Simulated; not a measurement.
# Pulling apart: apex to apex contact, between Pd (111) faces with pyramids, part 2 of 6

When does the contact break, and what does it conduct before?

The experiment to be reproduced. The histogram of clean palladium break junctions peaks at about 1.8 G0 for a one-atom contact (Csonka et al., Phys. Rev. Lett. (2004), arXiv:cond-mat/0404538).

DFT PBE, plane waves, PAW; relaxation of a junction, electrodes held but for their tips (the session's first sound run).

So far. Step 2 (Relaxation of the scattering region, displacement -1 Å): The largest force component on a free atom ends at 0.022 eV/Å, under the limit of 0.06. 

## (3) Transmission, displacement -1 Å

This step: DFT PBE, plane waves, PAW; transmission of a junction between electrodes.

The cell is now read as a scatterer between two semi-infinite leads, named by two sites one period apart. The scattering states in its self-consistent potential are matched to the leads' states at each energy. A mesh across the current samples the surface zone of the faces.

Input file input.yaml:

```yaml
crystal:
  lattice:
    - [8.3580021536, 0.0, 0.0]
    - [4.1790010768, 7.2382421899, 0.0]
    - [0.0, 0.0, 21.6617747831]
  atoms:
    - { symbol: Pd, position: [0.722222222, 0.722222222, -2.0e-10] }
    - { symbol: Pd, position: [0.722222222, 0.055555556, -2.0e-10] }
    - { symbol: Pd, position: [0.722222222, 0.388888889, -2.0e-10] }
    - { symbol: Pd, position: [0.055555556, 0.722222222, -2.0e-10] }
    - { symbol: Pd, position: [0.0555555557, 0.0555555557, -2.0e-10] }
    - { symbol: Pd, position: [0.0555555557, 0.3888888887, -2.0e-10] }
    - { symbol: Pd, position: [0.388888889, 0.722222222, -2.0e-10] }
    - { symbol: Pd, position: [0.3888888887, 0.0555555557, -2.0e-10] }
    - { symbol: Pd, position: [0.388888889, 0.388888889, -2.0e-10] }
    - { symbol: Pd, position: [0.8333333333, 0.8333333333, 0.1050126353] }
    - { symbol: Pd, position: [0.833333333, 0.166666667, 0.1050126353] }
    - { symbol: Pd, position: [0.833333333, 0.5, 0.1050126353] }
    - { symbol: Pd, position: [0.166666667, 0.833333333, 0.1050126353] }
    - { symbol: Pd, position: [0.1666666667, 0.1666666667, 0.1050126353] }
    - { symbol: Pd, position: [0.166666667, 0.5, 0.1050126353] }
    - { symbol: Pd, position: [0.5, 0.833333333, 0.1050126353] }
    - { symbol: Pd, position: [0.5, 0.166666667, 0.1050126353] }
    - { symbol: Pd, position: [0.5, 0.5, 0.1050126353] }
    - { symbol: Pd, position: [0.9444444443, 0.9444444443, 0.2100252708] }
    - { symbol: Pd, position: [0.944444444, 0.277777778, 0.2100252708] }
    - { symbol: Pd, position: [0.9444444443, 0.6111111113, 0.2100252708] }
    - { symbol: Pd, position: [0.277777778, 0.944444444, 0.2100252708] }
    - { symbol: Pd, position: [0.277777778, 0.277777778, 0.2100252708] }
    - { symbol: Pd, position: [0.277777778, 0.611111111, 0.2100252708] }
    - { symbol: Pd, position: [0.6111111113, 0.9444444443, 0.2100252708] }
    - { symbol: Pd, position: [0.611111111, 0.277777778, 0.2100252708] }
    - { symbol: Pd, position: [0.611111111, 0.611111111, 0.2100252708] }
    - { symbol: Pd, position: [0.3832486929, 0.3832486929, 0.3070799247] }
    - { symbol: Pd, position: [0.7335026142, 0.3832486929, 0.3070799247] }
    - { symbol: Pd, position: [0.3832486929, 0.7335026142, 0.3070799247] }
    - { symbol: Pd, position: [0.5, 0.5, 0.3929515259] }
    - { symbol: Pd, position: [0.5, 0.5, 0.5020358387] }
    - { symbol: Pd, position: [0.6167513071, 0.6167513071, 0.5879074399] }
    - { symbol: Pd, position: [0.2664973858, 0.6167513071, 0.5879074399] }
    - { symbol: Pd, position: [0.6167513071, 0.2664973858, 0.5879074399] }
    - { symbol: Pd, position: [0.388888889, 0.388888889, 0.6849620938] }
    - { symbol: Pd, position: [0.388888889, 0.722222222, 0.6849620938] }
    - { symbol: Pd, position: [0.3888888887, 0.0555555557, 0.6849620938] }
    - { symbol: Pd, position: [0.722222222, 0.388888889, 0.6849620938] }
    - { symbol: Pd, position: [0.722222222, 0.722222222, 0.6849620938] }
    - { symbol: Pd, position: [0.722222222, 0.055555556, 0.6849620938] }
    - { symbol: Pd, position: [0.0555555557, 0.3888888887, 0.6849620938] }
    - { symbol: Pd, position: [0.055555556, 0.722222222, 0.6849620938] }
    - { symbol: Pd, position: [0.0555555557, 0.0555555557, 0.6849620938] }
    - { symbol: Pd, position: [0.5, 0.5, 0.7899747293] }
    - { symbol: Pd, position: [0.5, 0.833333333, 0.7899747293] }
    - { symbol: Pd, position: [0.5, 0.166666667, 0.7899747293] }
    - { symbol: Pd, position: [0.833333333, 0.5, 0.7899747293] }
    - { symbol: Pd, position: [0.8333333333, 0.8333333333, 0.7899747293] }
    - { symbol: Pd, position: [0.833333333, 0.166666667, 0.7899747293] }
    - { symbol: Pd, position: [0.166666667, 0.5, 0.7899747293] }
    - { symbol: Pd, position: [0.166666667, 0.833333333, 0.7899747293] }
    - { symbol: Pd, position: [0.1666666667, 0.1666666667, 0.7899747293] }
    - { symbol: Pd, position: [0.611111111, 0.611111111, 0.8949873648] }
    - { symbol: Pd, position: [0.6111111113, 0.9444444443, 0.8949873648] }
    - { symbol: Pd, position: [0.611111111, 0.277777778, 0.8949873648] }
    - { symbol: Pd, position: [0.9444444443, 0.6111111113, 0.8949873648] }
    - { symbol: Pd, position: [0.9444444443, 0.9444444443, 0.8949873648] }
    - { symbol: Pd, position: [0.944444444, 0.277777778, 0.8949873648] }
    - { symbol: Pd, position: [0.277777778, 0.611111111, 0.8949873648] }
    - { symbol: Pd, position: [0.277777778, 0.944444444, 0.8949873648] }
    - { symbol: Pd, position: [0.277777778, 0.277777778, 0.8949873648] }
kpoints:
  mp_grid: { grid: [4, 4, 1] }
scf:
  occupations: { method: fermi_dirac, width: 0.1 }
hamiltonian:
  xc: pbe
output:
  transmission:
    leads: [[53, 0]]
    e_range: [-0.28, 0.28]
    de: 0.035
    kmesh: [4, 4]
  write_potential: true
  write_density: true
  volumetric_format: npy
```

Command:

```
$ dft run input.yaml --threads 8 --pin off --max-ram 20480MiB --backend cpu --events-out ev --progress --plain --runs-dir out
```

Numbers of over 12 decimals in the logs are rounded to 6 here.

The program printed:

```text
[...]
Crystal: 62 atoms, lattice volume = 1310.478 Å³
Basis set: ecut = 420 eV, 25561 PW (Γ)
Bands: 670, of which v1, the nominal top of the filled ones, is band 558 counted from 1 (557 counted from 0)
Symmetry: 12 space group operations
[...]
k-points: 4 of 16
[...]
SCF iter   1: F=—  HF=-432303.461265 eV  |F-HF|=—  |Δ(HF+E_count)|=         —  Δρ=1.71e-2  dr2=5.89e1  ethr=1.77e-3  ⟨swp⟩=6.0  Hψ=9403  notcnv=0  defer=135
[...]
SCF iter  13: F=-432303.000396 eV  HF=-432303.000396 eV  |F-HF|=3.32e-8  |Δ(HF+E_count)|=   5.36e-9  Δρ=9.65e-7  dr2=3.67e-8  ethr=8.96e-12  ⟨swp⟩=3.0  Hψ=5597  notcnv=0
SCF 1 converged in 13 iterations: F = -432303.000396 eV  dr2 = 3.67e-8
[...]
transmission: 14 of 136 steps passed
transmission: 29 of 136 steps passed
[...]
transmission: 136 of 136 steps passed
WARN: The output density's exchange-correlation potential varies sharply where the density is thin. Do not read a vacuum level from v_tot or v_xc, or from such a field of the output density. On a cell that repeats whose density bears no net charge and no dipole along the vacuum's axis use v_es (v_loc + v_h of the components); under efield.dipole_correction with no amplitude use v_es + v_field, which holds any externa [...]
SCF converged after 13 iterations
Free energy (F): -432303.000396 eV
[...]
Internal energy: -432298.960290 eV  (E = F + TS)
E sigma→0 (E₀):  -432300.980343 eV
Entropy (-TS):   -4.040106 eV (-65.163 meV/atom)
Fermi energy:    12.275834 eV
[...]
--- Band table (eV) ---
  k-point 0: bands = [... 554 lower, 11.9957, 12.0029, 12.0029, 12.0451, 12.0451, 12.0606, 12.0606, 12.0820, ... 108 higher]
  k-point 1: bands = [... 554 lower, 12.1742, 12.1827, 12.1849, 12.2019, 12.2174, 12.2331, 12.2397, 12.2516, ... 108 higher]
  k-point 2: bands = [... 554 lower, 12.2430, 12.2853, 12.2938, 12.3156, 12.3172, 12.3222, 12.3413, 12.3494, ... 108 higher]
  k-point 3: bands = [... 554 lower, 12.2181, 12.2418, 12.2647, 12.2857, 12.2906, 12.2942, 12.3071, 12.3275, ... 108 higher]
--- Transmission ---
  basis      : 517 plane waves across, 34 finite elements along
  points     : 4, standing for a mesh of 4 x 4
  filling    : by the input's occupations and mesh, since the crystals that have channels conduct as metals do. If one of these is a semiconductor, that mesh has misplaced its level
  energies   : 17 from -0.280000 to 0.280000 eV about the Fermi level, 0.035000 eV apart; the leads are filled to 0.000000 eV, and channels, transmission and decay are at 0.000000 eV
  crystal 0  : Pd9, at the sites [53, 0], period 2.2748 Å, over 13.65 Å; its Hamiltonian steps by up to 57.8 meV: too much for a lead, lay more layers or, if its atoms are ordered, name the step of that order
    offset         : up to 0.0000 Å between an atom of the period and one for which it stands
    filled         : 42.7 meV over the level at which it is neutral
    channels       : 1.056250e1 a spin
    conductance    : 1.4720e15 S/m² at 300 K; may be off by some 0.3 % by where its bands' edges are placed, 13.2 % from the k-mesh, 16.7 % from the distance to neutral
  junction   : crystal 0 to crystal 0, -0.44 to 18.95 Å
    transmission   : 2.598264e0 a spin
    conductance    : 3.2620e14 S/m² at 300 K (3.1046e14 on every other point, 3.2390e14 on every other energy)
    error estimate : 0.7 % from the energy spacing and 19.4 % from band edges of the leads and from resonances (wavevectors taken as independent; lower de), 9.1 % from the k-mesh, 21.4 % from the steps of its leads' Hamiltonians or their offsets (lay more layers), 4.4 % from the distance to neutral
    resistance     : 2.3743e-3 Ω µm² beyond half of each lead's own
```

The job ended after 18 min (8 threads of Arm Neoverse V2, shared host; peak memory 12 GiB; 2.1 h of CPU time).

The column dr2 measures how far the density is from self-consistency, as an energy; F and HF (Harris–Foulkes) agree once it is small.

This step gave:

```yaml
energy_at_zero_smearing: -432300.9803 eV
transmission_at_the_energy_nearest_the_fermi_level_one_spin: 2.598
step_of_the_lead_s_hamiltonian: 57.8 meV
conductance_of_the_junction: 2.547 G₀
conductance_of_the_bulk_lead_a_3x3_cell_mean_over_the_mesh: 11.49 G₀
channels_of_the_bulk_lead_one_spin_mean_over_the_mesh: 10.56
```

Transmission, one spin against energy, zero at the Fermi level:

| energy (eV) | transmission, one spin |
| --- | --- |
| -0.280 | 2.64 |
| -0.245 | 2.76 |
| -0.210 | 2.76 |
| -0.175 | 2.74 |
| -0.140 | 2.59 |
| -0.105 | 2.46 |
| -0.070 | 2.21 |
| -0.035 | 2.43 |
| 0.000 | 2.60 |
| 0.035 | 2.65 |
| 0.070 | 2.67 |
| 0.105 | 2.60 |
| 0.140 | 2.54 |
| 0.175 | 2.14 |
| 0.210 | 2.03 |
| 0.245 | 2.06 |
| 0.280 | 1.08 |

Table of open channels of the lead, one spin by energy, zero at the Fermi level:

| energy (eV) | open channels of the lead, one spin |
| --- | --- |
| -0.280 | 18.8 |
| -0.245 | 19.1 |
| -0.210 | 16.5 |
| -0.175 | 17.2 |
| -0.140 | 16.5 |
| -0.105 | 15.4 |
| -0.070 | 15.9 |
| -0.035 | 12.1 |
| 0.000 | 10.6 |
| 0.035 | 9.81 |
| 0.070 | 10.2 |
| 0.105 | 8.31 |
| 0.140 | 6.81 |
| 0.175 | 6.44 |
| 0.210 | 6.44 |
| 0.245 | 6.06 |
| 0.280 | 4.19 |

The planar mean of the electrostatic potential energy, less the Fermi level oscillates, so the rows of the table below give means over windows of 2.31 Å about each position, cut where the curve ends. Its maxima inside the range that stand out by 2 % of the span (Å: eV): 1.2: 1.02, 3.5: 1.04, 5.8: 1.87, 7.8: 3.21, 9.7: 4.59, 11.7: 3.19, 13.6: 1.82, 16.0: 1.02, 18.2: 0.959, 20.5: 1.01. Its minima: 2.3: -18.0, 4.6: -17.7, 6.6: -2.56, 8.5: 2.42, 11.0: 2.43, 12.7: -2.56, 14.9: -17.9, 17.0: -17.8, 19.4: -18.0.

The planar mean of the electrostatic potential energy, less the Fermi level by z; means over each step:

z (Å), planar mean of the electrostatic potential energy, less the Fermi level (eV) and a bar from the least value:
```
     1.16       -8.2 
     3.46       -8.2 
     5.77       -3.7 ############
     8.08        2.3 ###########################
    10.39        3.5 ##############################
    12.70        0.3 ######################
    15.01       -7.8 #
    17.32       -8.0 #
    19.63       -8.0 #
```

By hand: the program gives 3.2620 × 10^14 S/m² over the cell's cross-section of 60.50 Å² = 6.050 × 10^-19 m², so one cell conducts 1.973 × 10^-4 S. Divided by G0 = 2e²/h = 7.748 × 10^-5 S this is 2.55 G0, a resistance of 5.07 kΩ.

The conductance is 2.55 G₀. The lead's Hamiltonian steps by 57.8 meV, which the program calls too much for a lead. The largest term of the program's error estimate is 21 %, from the steps of its leads' Hamiltonians or their offsets.

## (4) Relaxation of the scattering region, displacement -0.7 Å

This step: DFT PBE, plane waves, PAW; relaxation of a junction, electrodes held but for their tips.

The electrodes are moved to a displacement of -0.7 Å, starting from the last relaxed geometry, with the added length put in thirds behind each tip atom and into one gap between the tips; the free atoms then relax.

The cell differs from the one that the last finished run ended in (c 21.662 → 21.962 Å).

Input file input.yaml:

```yaml
crystal:
  lattice:
    - [8.3580021536, 0.0, 0.0]
    - [4.1790010768, 7.2382421899, 0.0]
    - [0.0, 0.0, 21.9617747831]
  atoms:
    - { symbol: Pd, position: [0.722222222, 0.722222222, 0.0] }
    - { symbol: Pd, position: [0.722222222, 0.055555556, 0.0] }
    - { symbol: Pd, position: [0.722222222, 0.388888889, 0.0] }
    - { symbol: Pd, position: [0.055555556, 0.722222222, 0.0] }
    - { symbol: Pd, position: [0.055555556, 0.055555556, 0.0] }
    - { symbol: Pd, position: [0.055555556, 0.388888889, 0.0] }
    - { symbol: Pd, position: [0.388888889, 0.722222222, 0.0] }
    - { symbol: Pd, position: [0.388888889, 0.055555556, 0.0] }
    - { symbol: Pd, position: [0.388888889, 0.388888889, 0.0] }
    - { symbol: Pd, position: [0.833333333, 0.833333333, 0.103578152] }
    - { symbol: Pd, position: [0.833333333, 0.166666667, 0.103578152] }
    - { symbol: Pd, position: [0.833333333, 0.5, 0.103578152] }
    - { symbol: Pd, position: [0.166666667, 0.833333333, 0.103578152] }
    - { symbol: Pd, position: [0.166666667, 0.166666667, 0.103578152] }
    - { symbol: Pd, position: [0.166666667, 0.5, 0.103578152] }
    - { symbol: Pd, position: [0.5, 0.833333333, 0.103578152] }
    - { symbol: Pd, position: [0.5, 0.166666667, 0.103578152] }
    - { symbol: Pd, position: [0.5, 0.5, 0.103578152] }
    - { symbol: Pd, position: [0.944444444, 0.944444444, 0.207156305] }
    - { symbol: Pd, position: [0.944444444, 0.277777778, 0.207156305] }
    - { symbol: Pd, position: [0.944444444, 0.611111111, 0.207156305] }
    - { symbol: Pd, position: [0.277777778, 0.944444444, 0.207156305] }
    - { symbol: Pd, position: [0.277777778, 0.277777778, 0.207156305] }
    - { symbol: Pd, position: [0.277777778, 0.611111111, 0.207156305] }
    - { symbol: Pd, position: [0.611111111, 0.944444444, 0.207156305] }
    - { symbol: Pd, position: [0.611111111, 0.277777778, 0.207156305] }
    - { symbol: Pd, position: [0.611111111, 0.611111111, 0.207156305] }
    - { symbol: Pd, position: [0.383248693, 0.383248693, 0.302885183] }
    - { symbol: Pd, position: [0.733502614, 0.383248693, 0.302885183] }
    - { symbol: Pd, position: [0.383248693, 0.733502614, 0.302885183] }
    - { symbol: Pd, position: [0.5, 0.5, 0.392137136] }
    - { symbol: Pd, position: [0.5, 0.5, 0.504284712] }
    - { symbol: Pd, position: [0.616751307, 0.616751307, 0.593536665] }
    - { symbol: Pd, position: [0.266497386, 0.616751307, 0.593536665] }
    - { symbol: Pd, position: [0.616751307, 0.266497386, 0.593536665] }
    - { symbol: Pd, position: [0.388888889, 0.388888889, 0.689265543] }
    - { symbol: Pd, position: [0.388888889, 0.722222222, 0.689265543] }
    - { symbol: Pd, position: [0.388888889, 0.055555556, 0.689265543] }
    - { symbol: Pd, position: [0.722222222, 0.388888889, 0.689265543] }
    - { symbol: Pd, position: [0.722222222, 0.722222222, 0.689265543] }
    - { symbol: Pd, position: [0.722222222, 0.055555556, 0.689265543] }
    - { symbol: Pd, position: [0.055555556, 0.388888889, 0.689265543] }
    - { symbol: Pd, position: [0.055555556, 0.722222222, 0.689265543] }
    - { symbol: Pd, position: [0.055555556, 0.055555556, 0.689265543] }
    - { symbol: Pd, position: [0.5, 0.5, 0.792843695] }
    - { symbol: Pd, position: [0.5, 0.833333333, 0.792843695] }
    - { symbol: Pd, position: [0.5, 0.166666667, 0.792843695] }
    - { symbol: Pd, position: [0.833333333, 0.5, 0.792843695] }
    - { symbol: Pd, position: [0.833333333, 0.833333333, 0.792843695] }
    - { symbol: Pd, position: [0.833333333, 0.166666667, 0.792843695] }
    - { symbol: Pd, position: [0.166666667, 0.5, 0.792843695] }
    - { symbol: Pd, position: [0.166666667, 0.833333333, 0.792843695] }
    - { symbol: Pd, position: [0.166666667, 0.166666667, 0.792843695] }
    - { symbol: Pd, position: [0.611111111, 0.611111111, 0.896421848] }
    - { symbol: Pd, position: [0.611111111, 0.944444444, 0.896421848] }
    - { symbol: Pd, position: [0.611111111, 0.277777778, 0.896421848] }
    - { symbol: Pd, position: [0.944444444, 0.611111111, 0.896421848] }
    - { symbol: Pd, position: [0.944444444, 0.944444444, 0.896421848] }
    - { symbol: Pd, position: [0.944444444, 0.277777778, 0.896421848] }
    - { symbol: Pd, position: [0.277777778, 0.611111111, 0.896421848] }
    - { symbol: Pd, position: [0.277777778, 0.944444444, 0.896421848] }
    - { symbol: Pd, position: [0.277777778, 0.277777778, 0.896421848] }
kpoints:
  mp_grid: { grid: [2, 2, 1] }
scf:
  occupations: { method: fermi_dirac, width: 0.1 }
hamiltonian:
  xc: pbe
relax:
  constraints:
    - { sites: [0, 1, 2, 3, 4, 5, 6, 7, 8, 9, 10, 11, 12, 13, 14, 15, 16, 17, 18, 19, 20, 21, 22, 23, 24, 25, 26, 35, 36, 37, 38, 39, 40, 41, 42, 43, 44, 45, 46, 47, 48, 49, 50, 51, 52, 53, 54, 55, 56, 57, 58, 59, 60, 61] }
  f_tol: 0.06
  max_steps: 35
basis:
  ecutwfc: "350 eV"
```

The program printed:

```text
[...]
Crystal: 62 atoms, lattice volume = 1328.627 Å³
Basis set: ecut = 350 eV, 19705 PW (Γ), exchange–correlation on 108×108×270 points (8 copies of the dense FFT grid, shifted against one another)
Bands: 670, of which v1, the nominal top of the filled ones, is band 558 counted from 1 (557 counted from 0)
Symmetry: 12 space group operations
[...]
k-points: 2 of 4
[...]
- { symbol: Pd, position: [0.055556, 0.388889, -1.4516130233327968e-10] }
    - { symbol: Pd, position: [0.388889, 0.722222, -1.4516130233327968e-10] }
    - { symbol: Pd, position: [0.388889, 0.055556, -1.4516130233327968e-10] }
[...]
- { symbol: Pd, position: [0.944444, 0.277778, 0.896422] }
    - { symbol: Pd, position: [0.277777778, 0.611111, 0.896422] }
    - { symbol: Pd, position: [0.277778, 0.944444, 0.896422] }
    - { symbol: Pd, position: [0.277778, 0.277778, 0.896422] }
[key lines of the parts left out:]
SCF converged after 8 iterations
Free energy (F): -432302.412262 eV
Fermi energy:    12.001875 eV
```

Elapsed: 48 s, on 8 threads; peak memory 5 GiB.

Relaxation path:

| step | energy less that of the first step (eV) | largest force component (eV/Å) |
| --- | --- | --- |
| 1 | 0.0000 | 0.3302 |
| 2 | -0.0681 | 0.2284 |
| 3 | -0.0702 | 0.0096 |

Forces are held to the 12 operations that the run works with; a distortion that breaks them can't arise in this run.

The atoms that moved most (Å):

| atom | dx | dy | dz | length |
| --- | --- | --- | --- | --- |
| Pd34 | 0.041 | -0.024 | -0.029 | 0.056 |
| Pd35 | 0.000 | 0.048 | -0.029 | 0.056 |
| Pd33 | -0.041 | -0.024 | -0.029 | 0.056 |
| Pd29 | -0.041 | 0.024 | 0.029 | 0.056 |
| Pd28 | 0.041 | 0.024 | 0.029 | 0.056 |
| Pd30 | 0.000 | -0.048 | 0.029 | 0.056 |
| Pd32 | 0.000 | 0.000 | -0.026 | 0.026 |
| Pd31 | 0.000 | 0.000 | 0.026 | 0.026 |

By hand: the energy changes by -0.1393 eV over 0.30 Å, a mean force of -0.464 eV/Å × 1.602 = -0.74 nN, on the relaxations' thin mesh.

The largest force component on a free atom ends at 0.010 eV/Å, under the limit of 0.06. 

(Part 2 of 6 ends here.)

[Logs are printed without paths, hosts, clocks, repeated set-up lines and the standing remarks that a program may print on its own settings, such as how far it seeks lower states.]

[Hosts, paths, dates, database ids (printed as entryN), source tags and the programs' standing remarks are cut or masked in the printed files.]
